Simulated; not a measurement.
# Magnetic state of EuAg2 from several starts

Wanted: the moments of EuAg2 and the energy of each order that was tried.

Main program and level: unnamed code; PBEsol with U = 6 eV on Eu f; plane-wave spin-polarised DFT, collinear, default PAW files, self-consistent single point.

### Step 1. Set-up

The structure is orthorhombic, space group Imma (No. 74). Conventional cell: a = 4.785 Å, b = 7.534 Å, c = 8.215 Å, α = 90.00°, β = 90.00°, γ = 90.00°. Nearest to Eu lie 12 Ag at 3.28 to 3.51 Å. Nearest to Ag lie 4 Ag at 2.73 to 2.94 Å and 6 Eu at 3.28 to 3.51 Å. Farther neighbours are not listed.

### Step 2. Order 1, typed as ferro ++

The density is converged from the given moments; the state reached depends on that start.

All moments start parallel, the simplest order.

input.yaml

```yaml
crystal:
  lattice:
    - [-2.3925, 3.767, 4.1075]
    - [2.3925, -3.767, 4.1075]
    - [2.3925, 3.767, -4.1075]
  atoms:
    - { symbol: Eu, position: [0.79, 0.54, 0.25], spin: 7.0 }
    - { symbol: Eu, position: [0.21, 0.46, 0.75], spin: 7.0 }
    - { symbol: Ag, position: [0.23, 0.17, 0.06] }
    - { symbol: Ag, position: [0.61, 0.17, 0.44] }
    - { symbol: Ag, position: [0.77, 0.83, 0.94] }
    - { symbol: Ag, position: [0.39, 0.83, 0.56] }
magnetization:
  spin_polarized: true
kpoints:
  mp_grid: { grid: [8, 8, 8] }
hamiltonian:
  xc: pbesol
  hubbard:
    sites: [{ species: Eu, l: f, u_eff: 6.0 }]
    projectors: ortho-atomic
scf:
  occupations: { method: fermi_dirac, width: 0.05 }
checkpoint:
  write: ground.run
  compress: false
  write_wavefunctions: false
  write_every: 100000
```

Command:

```bash
$ dft run input.yaml --threads 4 --pin off --max-ram 8192MiB --backend cpu --events-out ev --progress --plain --runs-dir out
```

Numbers of over 12 decimals in the logs are rounded to 6 here.

The program printed:

```text
Engine: dft, aarch64-unknown-linux-gnu
Pseudopotentials: kind: paw
Pseudopotential: Eu, paw, valence charge 17, recommended cutoff 420 eV (normal), Eu.paw
Pseudopotential: Ag, paw, valence charge 19, recommended cutoff 420 eV (normal), Ag.paw
Functional definition: PBEsol
  exchange = pbesol_x
  correlation = pbesol_c
Crystal: 6 atoms, lattice volume = 148.076 Å³
Basis set: ecut = 420 eV, 2879 PW (Γ)
Bands: 75, of which v1, the nominal top of the filled ones, is band 55 counted from 1 (54 counted from 0)
Symmetry: 8 space group operations
Space group: Imma (ITA 74), of the structure as read, at distance tolerance 5.3e-5 Å
Magnetic group: BNS 74.554 (UNI 652), of the structure as read, at distance tolerance 5.3e-5 Å
k-points: 95 of 512
Non-local potential: Eu, projectors of the file, l = 0: 3, l = 1: 2, l = 2: 2, l = 3: 3
Non-local potential: Ag, projectors of the file, l = 0: 3, l = 1: 2, l = 2: 2, l = 3: 1
PAW form: soft (Blöchl's): semilocal exchange-correlation on the pseudo side does not see the compensation charge
PAW frozen core: Eu, regenerated for the run's functional, and the local potential with it (the file was generated under x = pbe(κ = 0.804, μ = 0.219515), c = pbe(β = 0.066725))
PAW frozen core: Ag, regenerated for the run's functional, and the local potential with it (the file was generated under x = pbe(κ = 0.804, μ = 0.219515), c = pbe(β = 0.066725))
PAW one-centre angular grid: Eu, 590 points (default); XC on 64 Gauss nodes
PAW one-centre angular grid: Ag, 590 points (default); XC on 64 Gauss nodes
Initial density: superposition of atomic densities (chi_scale 0.1, normalization cell)
Initial wavefunctions: pseudopotential atomic-orbital guess
Functional: x = pbesol(κ = 0.804, μ = 0.123457), c = pbesol(β = 0.046)
SCF iter   1: F=—  HF=-47417.822098 eV  |F-HF|=—  |Δ(HF+E_count)|=         —  Δρ=6.48e-2 (↑6.48e-2 ↓4.59e-2)  dr2=1.65e1  dr2_m=1.17e0  M=14.208 μB ∫|m|=14.316 μB  β_m=0.30  ethr=3.10e-3  ⟨swp⟩=4.9  Hψ=44489  notcnv=0  defer=374
preconditioner: auto → Kerker (q_TF=auto, 2.596 Å⁻¹)  [metal: Δε(μ)=0.002 eV  Ē_g=10.128 eV  σ=0.050 eV  W_gap=0.01  n_scr=40 (ndim 8)  ℏωp=26.3 eV  f_vac=0.000  D(μ)=3.37/eV (n_scr^D=16)]
spin=Collinear: Kerker preconditioning applied to the charge; magnetization (m = ρ↑ − ρ↓) channel mixes plain (no charge-response kernel on spin).
SCF iter   2: F=—  HF=-47417.126608 eV  |F-HF|=—  |Δ(HF+E_count)|=   6.95e-1  Δρ=3.59e-2 (↑3.59e-2 ↓2.37e-2)  dr2=4.23e0  dr2_m=4.83e-1  M=14.189 μB ∫|m|=14.281 μB  β_m=0.43  ethr=3.10e-3  ⟨swp⟩=2.9  Hψ=28438  notcnv=0
SCF iter   3: F=—  HF=-47418.456275 eV  |F-HF|=—  |Δ(HF+E_count)|=    1.33e0  Δρ=1.60e-2 (↑1.60e-2 ↓8.75e-3)  dr2=7.81e-1  dr2_m=7.93e-2  M=14.252 μB ∫|m|=14.344 μB  β_m=0.68  ethr=3.10e-3  ⟨swp⟩=3.4  Hψ=33021  notcnv=0  defer=1
SCF iter   4: F=—  HF=-47418.795070 eV  |F-HF|=—  |Δ(HF+E_count)|=   3.39e-1  Δρ=5.36e-3 (↑5.36e-3 ↓3.00e-3)  dr2=4.96e-2  dr2_m=1.14e-2  M=14.272 μB ∫|m|=14.356 μB  β_m=0.70  ethr=7.10e-4  ⟨swp⟩=4.0  Hψ=39008  notcnv=0  defer=2
SCF iter   5: F=—  HF=-47418.849876 eV  |F-HF|=—  |Δ(HF+E_count)|=   5.48e-2  Δρ=1.63e-3 (↑1.63e-3 ↓1.49e-3)  dr2=1.54e-2  dr2_m=6.11e-4  M=14.253 μB ∫|m|=14.337 μB  β_m=0.84  ethr=4.51e-5  ⟨swp⟩=3.1  Hψ=25157  notcnv=0
SCF iter   6: F=—  HF=-47418.865719 eV  |F-HF|=—  |Δ(HF+E_count)|=   1.58e-2  Δρ=1.34e-3 (↑1.34e-3 ↓7.72e-4)  dr2=5.82e-3  dr2_m=3.34e-4  M=14.244 μB ∫|m|=14.327 μB  β_m=0.80  ethr=1.40e-5  ⟨swp⟩=2.8  Hψ=27171  notcnv=0
SCF iter   7: F=—  HF=-47418.864484 eV  |F-HF|=—  |Δ(HF+E_count)|=   1.23e-3  Δρ=3.04e-4 (↑3.04e-4 ↓1.93e-4)  dr2=4.83e-4  dr2_m=1.10e-5  M=14.241 μB ∫|m|=14.325 μB  β_m=0.90  ethr=5.29e-6  ⟨swp⟩=2.3  Hψ=24749  notcnv=0
SCF iter   8: F=—  HF=-47418.864464 eV  |F-HF|=—  |Δ(HF+E_count)|=   2.04e-5  Δρ=2.12e-4 (↑2.12e-4 ↓7.54e-5)  dr2=1.04e-4  dr2_m=1.21e-5  M=14.243 μB ∫|m|=14.328 μB  β_m=0.95  ethr=4.40e-7  ⟨swp⟩=2.1  Hψ=25306  notcnv=0
Initial density: handed on by an earlier stage of this run
iter 1 solved again at ethr=1.00e-7 eV; its pass at ethr=9.09e-7 eV (dr2=1.10e-4 eV) is discarded
SCF iter   1: F=—  HF=-47418.864483 eV  |F-HF|=—  |Δ(HF+E_count)|=         —  Δρ=1.41e-4 (↑1.41e-4 ↓7.51e-5)  dr2=8.21e-5  dr2_m=4.20e-6  M=14.243 μB ∫|m|=14.327 μB  ethr=1.00e-7  ⟨swp⟩=2.9  Hψ=95899  notcnv=0
iteration 1: the SCF starts in the orbital order of the open f shells that the search before it chose, by its bands or by converging an SCF in each of two, with that order's moments; no other order was found more than 0.2 meV higher (one found slightly lower counts as degenerate)
preconditioner: auto → Kerker (q_TF=auto, 2.596 Å⁻¹)  [metal: Δε(μ)=0.012 eV  Ē_g=11.302 eV  σ=0.050 eV  W_gap=0.06  n_scr=40 (ndim 8)  ℏωp=26.3 eV  f_vac=0.000  D(μ)=2.24/eV (n_scr^D=14)]
spin=Collinear: Kerker preconditioning applied to the charge; magnetization (m = ρ↑ − ρ↓) channel mixes plain (no charge-response kernel on spin).
SCF iter   2: F=—  HF=-47418.864571 eV  |F-HF|=—  |Δ(HF+E_count)|=   8.82e-5  Δρ=2.33e-4 (↑2.33e-4 ↓1.67e-4)  dr2=3.86e-4  dr2_m=6.28e-6  M=14.242 μB ∫|m|=14.327 μB  β_m=0.30  ethr=7.47e-8  ⟨swp⟩=2.5  Hψ=25092  notcnv=0
SCF iter   3: F=—  HF=-47418.864511 eV  |F-HF|=—  |Δ(HF+E_count)|=   5.98e-5  Δρ=1.07e-4 (↑1.07e-4 ↓8.66e-5)  dr2=1.72e-4  dr2_m=5.84e-7  M=14.243 μB ∫|m|=14.327 μB  β_m=0.42  ethr=7.47e-8  ⟨swp⟩=2.2  Hψ=21105  notcnv=0
SCF iter   4: F=—  HF=-47418.864481 eV  |F-HF|=—  |Δ(HF+E_count)|=   3.03e-5  Δρ=3.78e-5 (↑3.78e-5 ↓3.55e-5)  dr2=4.52e-5  dr2_m=5.46e-9  M=14.243 μB ∫|m|=14.327 μB  β_m=0.56  ethr=7.47e-8  ⟨swp⟩=2.0  Hψ=19710  notcnv=0
SCF iter   5: F=—  HF=-47418.864472 eV  |F-HF|=—  |Δ(HF+E_count)|=   9.17e-6  Δρ=2.21e-5 (↑2.21e-5 ↓1.61e-5)  dr2=7.52e-6  dr2_m=8.38e-8  M=14.243 μB ∫|m|=14.327 μB  β_m=0.60  ethr=4.11e-8  ⟨swp⟩=1.9  Hψ=15758  notcnv=0
SCF iter   6: F=—  HF=-47418.864470 eV  |F-HF|=—  |Δ(HF+E_count)|=   1.65e-6  Δρ=9.56e-6 (↑9.56e-6 ↓9.04e-6)  dr2=7.11e-7  dr2_m=9.35e-9  M=14.243 μB ∫|m|=14.327 μB  β_m=0.77  ethr=6.84e-9  ⟨swp⟩=2.1  Hψ=20404  notcnv=0
SCF iter   7: F=-47418.864470 eV  HF=-47418.864470 eV  |F-HF|=1.30e-8  |Δ(HF+E_count)|=   1.40e-7  Δρ=3.04e-6 (↑3.04e-6 ↓3.00e-6)  dr2=7.30e-8  dr2_m=8.66e-10  M=14.243 μB ∫|m|=14.327 μB  ethr=9.09e-11  ⟨swp⟩=2.5  Hψ=45911  notcnv=0
SCF 1 converged in 7 iterations: F = -47418.864470 eV  dr2 = 7.30e-8
  greatest PAW one-centre occupation: 1.001 electrons in one spin orbital (limit 2), on the Ag atom at site 4 (counted from 0), in its partial waves of l = 0
SCF converged after 15 iterations (8 of them in the search for the orbital order of the open f shells)
Magnetization: 14.2428 μB (62.1214 up, 47.8786 down)
Absolute magnetization: 14.3272 μB (∫|ρ↑−ρ↓|, with the PAW one-centre terms)
Spin contamination: 0.0206 ħ² per cell (⟨S²⟩ above its minimum at these occupations)
Per-site moments (μB) at R_I (Å): [(6.941197, 1.352426), (6.941197, 1.352426), (-0.00815445, 1.126035), (-0.00815445, 1.126035), (-0.00815445, 1.126035), (-0.00815445, 1.126035)]
Free energy (F): -47418.864470 eV
Harris-Foulkes:  -47418.864470 eV  (|F-HF|=1.30e-8)
Internal energy: -47418.845991 eV  (E = F + TS)
E sigma→0 (E₀):  -47418.855230 eV
Entropy (-TS):   -0.018479 eV (-3.080 meV/atom)
Fermi energy:    12.986349 eV
--- Per-component energies (eV) ---
  E_band       = -1250.413093
  E_kinetic    = 2808.014424
  E_local      = -15050.110424  (includes V_loc(G=0)·N_el)
  E_nonlocal   = 1297.738027
  E_hartree    = 6589.501007
  E_xc         = -1082.960448
  E_vxc        = -1337.438605  (∫ρ·V_xc dr)
  E_hubbard    = 0.290081  (on-site DFT+U / exact-exchange correction)
  E_vhub       = -41.201668  (the Hubbard potential's part of the band-sum identity)
  E_paw        = -27921.974749  (= ΣΔE_a)
  E_vpaw       = -2106.434922  (= ΣTr[D̂ρ^β])
  E_aug_tail   = 0.001152  (compensation charges beyond the density's cutoff)
  E_ewald      = -14061.809680
  E_core_change = 2.464618  (= ΣΔE_core)
  E_smearing   = -0.018479  (= −TS)
  E_closure    = 0.000000  (closes the sum)
  Σ components = -47418.864470   (vs F -47418.864470, Δ=0.00e0)
Occupation matrices written to <dir>
```

Run time: 70 s. Hardware: 4 threads of Arm Neoverse V2, shared host; peak memory 1.8 GiB.

In the SCF lines HF is the Harris–Foulkes energy and dr2 the Hartree energy of the density residual, in eV; the loop may stop once dr2 is under the threshold and the program's other checks hold. Hψ counts applications of the Hamiltonian.

Site moment by atom:

| atom | site moment (μB) |
| --- | --- |
| Eu1 | 6.94 |
| Eu2 | 6.94 |
| Ag3 | -0.01 |
| Ag4 | -0.01 |
| Ag5 | -0.01 |
| Ag6 | -0.01 |

The run ends ferromagnetic, with moments up to 6.94 μB.

### Step 3. Order 2, typed as antiferro +−

Now an order with opposed moments, at the same cutoff and smearing.

Edit input.yaml of step 2 so:

```diff
@@ -7,3 +7,3 @@
     - { symbol: Eu, position: [0.79, 0.54, 0.25], spin: 7.0 }
-    - { symbol: Eu, position: [0.21, 0.46, 0.75], spin: 7.0 }
+    - { symbol: Eu, position: [0.21, 0.46, 0.75], spin: -7.0 }
     - { symbol: Ag, position: [0.23, 0.17, 0.06] }
```

The program printed:

```text
[...]
Crystal: 6 atoms, lattice volume = 148.076 Å³
Basis set: ecut = 420 eV, 2879 PW (Γ)
Bands: 75, of which v1, the nominal top of the filled ones, is band 55 counted from 1 (54 counted from 0)
Symmetry: 4 space group operations
[...]
k-points: 95 of 512 (time reversal used)
[...]
Starting magnetic order: antiferromagnet; an inversion exchanges its spin sublattices: spin-degenerate at every k-point
[...]
SCF iter   1: F=—  HF=-47417.814029 eV  |F-HF|=—  |Δ(HF+E_count)|=         —  Δρ=5.61e-2 (↑5.61e-2 ↓5.61e-2)  dr2=1.64e1  dr2_m=1.17e0  M=-0.000 μB ∫|m|=14.171 μB  β_m=0.30  ethr=3.10e-3  ⟨swp⟩=4.8  Hψ=43219  notcnv=0  defer=741
[...]
SCF iter   8: F=-47418.862214 eV  HF=-47418.862214 eV  |F-HF|=2.27e-8  |Δ(HF+E_count)|=   1.51e-8  Δρ=2.41e-6 (↑2.41e-6 ↓2.08e-6)  dr2=2.09e-8  dr2_m=2.57e-9  M=-0.000 μB ∫|m|=14.266 μB  ethr=9.09e-11  ⟨swp⟩=3.6  Hψ=35988  notcnv=0
SCF 1 converged in 8 iterations: F = -47418.862214 eV  dr2 = 2.09e-8
[...]
SCF converged after 16 iterations (8 of them in the search for the orbital order of the open f shells)
Magnetization: -0.0000 μB (55.0000 up, 55.0000 down)
Absolute magnetization: 14.2723 μB (∫|ρ↑−ρ↓|, with the PAW one-centre terms)
[...]
Per-site moments (μB) at R_I (Å): [(6.939876, 1.352426), (-6.939891, 1.352426), (-0.000993158, 1.126035), (-0.000993158, 1.126035), (0.000994108, 1.126035), (0.000994108, 1.126035)]
Free energy (F): -47418.862214 eV
[...]
Internal energy: -47418.847951 eV  (E = F + TS)
E sigma→0 (E₀):  -47418.855082 eV
Entropy (-TS):   -0.014263 eV (-2.377 meV/atom)
Fermi energy:    12.987639 eV
[...]
Occupation matrices written to <dir>
```

Wall time 1.8 min (4 threads); peak memory 2 GiB.

Site moment by atom:

| atom | site moment (μB) |
| --- | --- |
| Eu1 | 6.94 |
| Eu2 | -6.94 |
| Ag3 | 0.00 |
| Ag4 | 0.00 |
| Ag5 | 0.00 |
| Ag6 | 0.00 |

The run ends antiferromagnetic, with moments up to 6.94 μB, 0.376 meV an atom above the first run in free energy.

### Step 4. Start 3: antiferro q=(0,1/2,0) +−+−

Wavevectors q are in fractions of the reciprocal vectors of the first cell as typed.

This order needs a doubled cell of 12 atoms.

input.yaml, the sections that differ from step 3:

```yaml
crystal:
  lattice:
    - [-2.3925, 3.767, 4.1075]
    - [4.785, -7.534, 8.215]
    - [2.3925, 3.767, -4.1075]
  atoms:
    - { symbol: Eu, position: [0.79, 0.27, 0.25], spin: 7.0 }
    - { symbol: Eu, position: [0.79, 0.77, 0.25], spin: -7.0 }
    - { symbol: Eu, position: [0.21, 0.23, 0.75], spin: 7.0 }
    - { symbol: Eu, position: [0.21, 0.73, 0.75], spin: -7.0 }
    - { symbol: Ag, position: [0.23, 0.085, 0.06] }
    - { symbol: Ag, position: [0.23, 0.585, 0.06] }
    - { symbol: Ag, position: [0.61, 0.085, 0.44] }
    - { symbol: Ag, position: [0.61, 0.585, 0.44] }
    - { symbol: Ag, position: [0.77, 0.415, 0.94] }
    - { symbol: Ag, position: [0.77, 0.915, 0.94] }
    - { symbol: Ag, position: [0.39, 0.415, 0.56] }
    - { symbol: Ag, position: [0.39, 0.915, 0.56] }
kpoints:
  mp_grid: { grid: [8, 4, 8] }
# magnetization, hamiltonian, scf, checkpoint: as in step 3
```

The program printed:

```text
Engine: dft, aarch64-unknown-linux-gnu
Pseudopotentials: kind: paw
Pseudopotential: Eu, paw, valence charge 17, recommended cutoff 420 eV (normal), Eu.paw
Pseudopotential: Ag, paw, valence charge 19, recommended cutoff 420 eV (normal), Ag.paw
Functional definition: PBEsol
  exchange = pbesol_x
  correlation = pbesol_c
Crystal: 12 atoms, lattice volume = 296.152 Å³
Basis set: ecut = 420 eV, 5783 PW (Γ)
Bands: 149, of which v1, the nominal top of the filled ones, is band 110 counted from 1 (109 counted from 0)
Symmetry: 4 space group operations
[...]
SCF iter   2: F=—  HF=-94837.741485 eV  |F-HF|=—  |Δ(HF+E_count)|=         —  Δρ=5.74e-4 (↑5.74e-4 ↓5.64e-4)  dr2=3.78e-3  dr2_m=2.54e-4  M=0.000 μB ∫|m|=28.698 μB  β_m=0.30  ethr=3.93e-7  ⟨swp⟩=4.3  Hψ=48767  notcnv=0  defer=8
Mixer restart at iter 2: flushing history
SCF iter   3: F=—  HF=-94837.740395 eV  |F-HF|=—  |Δ(HF+E_count)|=   1.09e-3  Δρ=2.33e-4 (↑2.33e-4 ↓2.30e-4)  dr2=1.28e-3  dr2_m=1.98e-5  M=0.000 μB ∫|m|=28.696 μB  β_m=0.37  ethr=3.93e-7  ⟨swp⟩=2.7  Hψ=41701  notcnv=0
Error: SIGTERM received: cancelled by the caller after 3 completed SCF iterations
```

The job ended after 4.9 min (4 threads; peak memory 5 GiB).

The run was cut off at its time limit.

The program's message: “Error: SIGTERM received: cancelled by the caller after 3 completed SCF iterations”

[end of part 1 of 2]

[Logs and program files are shortened in this print: banners, set-up blocks, solver, clock and traceback lines can be left out without a mark of their own.]

[Logs are printed without paths, hosts, clocks, repeated set-up lines and the standing remarks that a program may print on its own settings, such as how far it seeks lower states.]

[Hosts, paths, dates, database ids (printed as entryN), source tags and the programs' standing remarks are cut or masked in the printed files.]

[Where a cell is said to come from a database of computed structures, the database is the Materials Project.]
